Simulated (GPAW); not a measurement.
# Bands by layer and vacuum level of bilayer T-TiS2

Wanted: the bands by layer, the work function or ionisation potential, and valence spectra of bilayer T-TiS2.

Program: GPAW 26.7.0. Level of theory: DFT, PBE, PAW datasets of GPAW, plane waves, scalar-relativistic. Results are calculated unless marked as measured.

## 1. The structure

It takes space group P3m1 (No. 156, trigonal). The conventional cell has a = 3.426 Å, b = 3.426 Å, c = 18.052 Å, α = 90.00°, β = 90.00°, γ = 120.00°. Nearest to Ti lie 6 S at 2.42 to 2.43 Å. Nearest to Ti lie 6 S at 2.42 Å. S has 3 Ti at 2.42 Å nearest. Nearest to S lie 3 Ti at 2.42 Å. Nearest to S lie 3 Ti at 2.43 Å. Farther neighbours and most contacts between anions are not listed.

Structure file:

```xyz
9
Lattice="3.4257 0.0000 0.0000 -1.7129 2.9668 0.0000 0.0000 0.0000 18.0518" Properties=species:S:1:pos:R:3 pbc="T T T"
Ti    0.0000    1.9779    2.9450
Ti    0.0000    1.9779   15.1108
Ti    0.0000    1.9779    9.0220
S     0.0000    0.0000    7.6195
S     0.0000    0.0000    1.5451
S     0.0000    0.0000   13.7064
S     1.7129    0.9889    4.3483
S     1.7129    0.9889   16.5116
S     1.7129    0.9889   10.4241
```

## 2. The crystal that the slab is cut from

The crystal itself, as given and without relaxation, is the reference for what the surface changes.

File run.py:

```python
import json
import numpy as np
from ase import Atoms
from ase.parallel import paropen
from gpaw import GPAW, PW, FermiDirac, Mixer, MixerDif, setup_paths

atoms = Atoms(['Ti', 'Ti', 'Ti', 'S', 'S', 'S', 'S', 'S', 'S'],
              cell=[[3.425742, 0.0, 0.0], [-1.712871, 2.966779, 0.0], [0.0, 0.0, 18.051764]],
              scaled_positions=[[0.333333, 0.666667, 0.163141], [0.333333, 0.666667, 0.837082], [0.333333, 0.666667, 0.499788], [0.0, 0.0, 0.422094], [0.0, 0.0, 0.085595], [0.0, 0.0, 0.759284], [0.666667, 0.333333, 0.240879], [0.666667, 0.333333, 0.914682], [0.666667, 0.333333, 0.577455]],
              pbc=(True, True, True))
params = dict(mode=PW(420),
              xc='PBE',
              kpts={'size': (12, 12, 4), 'gamma': True},
              occupations=FermiDirac(0.05),
              nbands=-12,
              maxiter=200,
              txt='gs.txt')
atoms.calc = calc = GPAW(**params)
atoms.get_potential_energy()
ef = calc.get_fermi_level()
nk, ns = len(calc.get_ibz_k_points()), calc.get_number_of_spins()
out = dict(free=atoms.get_potential_energy(force_consistent=True), ef=ef, nel=calc.get_number_of_electrons(), cell=atoms.cell[:], frac=atoms.get_scaled_positions(wrap=False),
           eig=[[calc.get_eigenvalues(k, s) for k in range(nk)] for s in range(ns)], forces=atoms.get_forces(apply_constraint=False))
out['site_potential'] = calc.get_atomic_electrostatic_potentials()
dense = calc.fixed_density(kpts={'size': (18, 18, 4), 'gamma': True}, txt='dos.txt')
out['eig_dense'] = [[dense.get_eigenvalues(k, s) for k in range(len(dense.get_ibz_k_points()))] for s in range(ns)]
dos = dense.dos(shift_fermi_level=False)
e = ef + np.arange(-30, 12, 0.05)
out['e'], out['dos'] = e - ef, dos.raw_dos(e, width=0.1)
with paropen('out.json', 'w') as f:
    json.dump(out, f, default=lambda a: a.tolist())
```

Started as:

```sh
OMP_NUM_THREADS=1 mpirun -n 4 gpaw python run.py > run.log
```

Numbers of over 12 decimals in the logs are rounded to 6 here.

Output:

```text
__  _  _
 | _ |_)|_||  |
 |__||  | ||/\| - 26.7.0

units:  Angstrom and eV
cores:  4
OpenMP: True

Versions:

Paths:

Git-hashes:

OMP_NUM_THREADS: 1

Environment variables:
  GPAW_CPUPY:          False
  GPAW_DEBUG:          False
  GPAW_MPI_BACKEND:    cgpaw
  GPAW_MPI_OPTIONS:    None
  GPAW_NO_C_EXTENSION: False
  GPAW_NO_GPU_MPI:     False
  GPAW_TRACE:          False
  GPAW_USE_GPUS:       False

Input parameters:
  mode=PW(ecut=420.0),
  kpts=MonkhorstPack(size=(12, 12, 4), gamma=True),
  maxiter=200,
  nbands=-12,
  occupations=Occupations(name='fermi-dirac', width=0.05, fixmagmom=False),
  xc=XC(name='PBE')

Diagonalizing LCAO Hamiltonian
Converting LCAO to pw mode

            S
         Ti

       S

            S
         Ti

       S

            S
         Ti

       S

Atoms  # Å, Bohr magnetons
|   | symbol |         x |        y |         z |    initial magnetic moments |
|---|--------|-----------|----------|-----------|-----------------------------|
| 0 |     Ti | -0.000002 | 1.977854 |  2.944983 | ( 0.0000,  0.0000,  0.0000) |
| 1 |     Ti | -0.000002 | 1.977854 | 15.110807 | ( 0.0000,  0.0000,  0.0000) |
| 2 |     Ti | -0.000002 | 1.977854 |  9.022055 | ( 0.0000,  0.0000,  0.0000) |
| 3 |      S |  0.000000 | 0.000000 |  7.619541 | ( 0.0000,  0.0000,  0.0000) |
| 4 |      S |  0.000000 | 0.000000 |  1.545141 | ( 0.0000,  0.0000,  0.0000) |
| 5 |      S |  0.000000 | 0.000000 | 13.706416 | ( 0.0000,  0.0000,  0.0000) |
| 6 |      S |  1.712873 | 0.988925 |  4.348291 | ( 0.0000,  0.0000,  0.0000) |
| 7 |      S |  1.712873 | 0.988925 | 16.511624 | ( 0.0000,  0.0000,  0.0000) |
| 8 |      S |  1.712873 | 0.988925 | 10.424081 | ( 0.0000,  0.0000,  0.0000) |

Unit cell  # Å
| periodic |         x |        y |         z |   lengths |     angles |
|----------|-----------|----------|-----------|-----------|------------|
|      yes |  3.425742 | 0.000000 |  0.000000 |  3.425742 |  90.000000 |
|      yes | -1.712871 | 2.966779 |  0.000000 |  3.425741 |  90.000000 |
|      yes |  0.000000 | 0.000000 | 18.051764 | 18.051764 | 120.000005 |

Number of symmetries: 1
Symmetry operations  # r_c * U_cc + t_c -> r_c
|   | kind |            matrix            |
|---|------|------------------------------|
| 0 |  E   |  1, 0, 0,  0, 1, 0,  0, 0, 1 |

BZ-sampling:
  Number of BZ points: 576
  Number of IBZ points: 292

  Monkhorst-Pack size: [12, 12, 4]
  Monkhorst-Pack shift: [0.041667, 0.041667, 0.125]

K-points  # in reciprocal-cell coordinates
|     |                                coordinates |     weight |
|-----|--------------------------------------------|------------|
|   0 | ( -0.00000000,  -0.00000000,   0.00000000) | 0.00173611 |
|   1 | ( -0.00000000,  -0.00000000,   0.25000000) | 0.00347222 |
[...]
Using partial waves for S as LCAO basis

Reference energy: -134817.762230  # eV

eigensolver:
  PPCG
  Converge bands: occupied
  niter=2

density mixing:
  MSR1-Mixer
  Pratt-step length: 0.05
  Maximum mixing coefficient: 0.75
  Old densities: 10
  SVD Regularization: 0.005
  Good broyden scale: 1.0
  Trust region scale: 1.0
  Backstep threshold: 4.0
  History deletion threshold: 6.0
  Fourier metric: weight=20.0, sigma=0.015

occupation numbers:
  Fermi-Dirac:
    width: 0.0500  # eV

poisson solver:
  ecut: 3360.0  # eV

xc functional:
  name: PBE with 2 nearest neighbor stencil

Initialization done in: 10.953 s

convergence criteria:
- Maximum [total energy] change in last 3 cyles: 0.0005 eV / valence electron
- Maximum integral of absolute [dens]ity change: 0.0001 electrons / valence electron
- Maximum integral of absolute [eigenst]ate change: 4e-08 eV^2 / valence electron
maximum number of iterations: 200

SCF iterations
|iter     |     time |      energy | eigst |  dens |
|---------|----------|-------------|-------|-------|
|iter:   1|       0s |  -58.457450 | +0.10 |       |
|iter:   2|      29s |  -57.714964 | -1.13 | -1.01 |
|iter:   3|      59s |  -56.100547 | -0.74 | -1.10 |
|iter:   4|      88s |  -56.040897 | -1.25 | -1.42 |
|iter:   5|     118s |  -56.458266 | -1.23 | -1.69 |
|iter:   6|     147s |  -56.197550 | -1.25 | -1.66 |
|iter:   7|     177s |  -56.086291 | -2.14 | -1.93 |
|iter:   8|     206s |  -56.063849 | -2.60 | -2.13 |
|iter:   9|     235s |  -56.060769c| -3.16 | -2.59 |
|iter:  10|     265s |  -56.062399c| -3.55 | -3.06 |
|iter:  11|     294s |  -56.060649c| -3.93 | -2.86 |
|iter:  12|     324s |  -56.060676c| -4.99 | -3.49 |
|iter:  13|     353s |  -56.060647c| -5.54 | -3.63 |
|iter:  14|     383s |  -56.060632c| -5.94 | -3.97 |
|iter:  15|     413s |  -56.060635c| -6.91 | -4.24c|
|iter:  16|     443s |  -56.060636c| -7.61c| -4.74c|

Converged in 16 steps
SCF loop duration: 472.354 s (29.522 s/step)
Energy contributions relative to reference atoms: (reference = -134817.762230)

Energy contributions:
  Kinetic:          59.609708
  Coulomb:         -67.315060
  Zero:              0.512259
  External:          0.000000
  Xc:              -48.863812
  Entropy:          -0.007461
  Spinorbit:         0.000000
  ----------------------------
  Free energy:     -56.064367
  Extrapolated:    -56.060636

dipole moment: (-18.502304, -27.404778, 0.017583)  # |e|*Ang

Fermi level: 5.125
Eigenvalues  # (at kpt = [-0.000, -0.000, 0.000])
| band index |      eig [eV] | occ [0-2] |
|------------|---------------|-----------|
|          0 |       -52.561 |     2.000 |
|        ... |               |           |
|         26 |         2.304 |     2.000 |
|         27 |         3.430 |     2.000 |
[...]
|         41 |         5.584 |     0.000 |
|        ... |               |           |
|         47 |         8.811 |     0.000 |

No gap
No difference between direct/indirect transitions

Forces  # eV/Ang
|        x |        y |        z |
|----------|----------|----------|
|  0.00000 | -0.00000 |  0.02652 |  # Ti   0
|  0.00000 | -0.00000 | -0.02636 |  # Ti   1
|  0.00001 | -0.00000 | -0.00380 |  # Ti   2
[...]
| -0.00001 |  0.00001 |  0.15503 |  # S    7
| -0.00001 |  0.00001 |  0.17670 |  # S    8

Force computation time: 2.794  # s
```

Wall time 15 min (4 MPI ranks of Arm Neoverse V1, shared host).

The run was cut off at its time limit.

[end of part 1 of 4]

[Logs are printed without paths, hosts, clocks, repeated set-up lines and the standing remarks that a program may print on its own settings, such as how far it seeks lower states.]

[Hosts, paths, dates, database ids (printed as entryN), source tags and the programs' standing remarks are cut or masked in the printed files.]

[Maps of the electrostatic potential energy from the unnamed code leave out the sawtooth potential of an applied field or a dipole correction, so their vacuum need not be flat; work functions include it.]
